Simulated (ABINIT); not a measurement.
Two runs on ZrSe3 (P2_1/m).

```xyz
8
Lattice="5.4109 0.0000 0.0000 0.0000 3.7488 0.0000 -1.2294 0.0000 9.3636" Properties=species:S:1:pos:R:3 pbc="T T T"
Zr    0.7356    0.9372    6.1425
Zr    3.4459    2.8116    3.2211
Se    3.4420    0.9372    5.1875
Se    0.7395    2.8116    4.1762
Se    2.2535    0.9372    1.6293
Se    1.9280    2.8116    7.7344
Se    4.5971    0.9372    1.5825
Se   -0.4156    2.8116    7.7812
```

The cell and positions come from the Crystallography Open Database and are kept as given unless a step says otherwise.

The first (ABINIT, G0W0 on PBEsol, norm-conserving files, 2×4×1 mesh, 187 bands, screening to 89.8 eV, Godby-Needs plasmon pole) moved the gap on the mesh from 0.32 eV to 0.81 eV.

**Question.** What gap does the second give (ABINIT, evGW0 on PBEsol, norm-conserving files, 2×4×1 mesh, 187 bands, screening to 89.8 eV, Godby-Needs plasmon pole, carried to self-consistency)?

0.88 eV, that is +0.07 eV from the first. Updating the levels in G widens the gap a little.

The 2×4×1 mesh is coarse for this cell, which bears on the long-range parts of exchange and screening.

The many-body steps are scalar-relativistic: spin-orbit coupling is not in them.

Wall times in the study that this comes from, which may hold more runs than are used here (ABINIT, PBEsol, ZrSe3, 8 atoms, cutoff 48 Ha), all on 4 MPI ranks of Arm Neoverse V2, shared host:

| run | k-mesh | bands | screening cutoff | frequencies | runs | wall time |
| --- | --- | --- | --- | --- | --- | --- |
| SCF | 4×4×2 | – | – | – | 1 | 9.2 min |
| states at fixed density | 2×4×1 | 205 | – | – | 1 | 5.6 min |
| screening | 2×4×1 | 187 | 3.3 Ha | plasmon pole | 1 | 6.6 min |
| G0W0 self-energy | 2×4×1 | 187 | 3.3 Ha | plasmon pole | 1 | 23 s |
| evGW0 self-energy, one cycle | 2×4×1 | 187 | 3.3 Ha | plasmon pole | 3 | 5.9 to 6 min each |

Each time is that of one step. Some steps read the files of earlier runs, which need not all be listed here.

[Paths, hosts, dates, memory and timing lines, banners, echoed tables and standing remarks are left out of the program output.]

[Logs are printed without paths, hosts, clocks, repeated set-up lines and the standing remarks that a program may print on its own settings, such as how far it seeks lower states.]

[Runs of the session that timed out or met a known fault of the program may be left out.]

[Hosts, paths, dates, database ids (printed as entryN), source tags and the programs' standing remarks are cut or masked in the printed files.]

[G0W0 gaps are taken among the corrected bands and points alone; a level outside them can change the order at an edge.]

[Where the unnamed code stands beside ABINIT at settings called matched, ABINIT's density can come from a denser mesh and the files from another edition; pairs whose starting gaps differed by over 0.03 eV were left out, so agreement reads better than it is.]
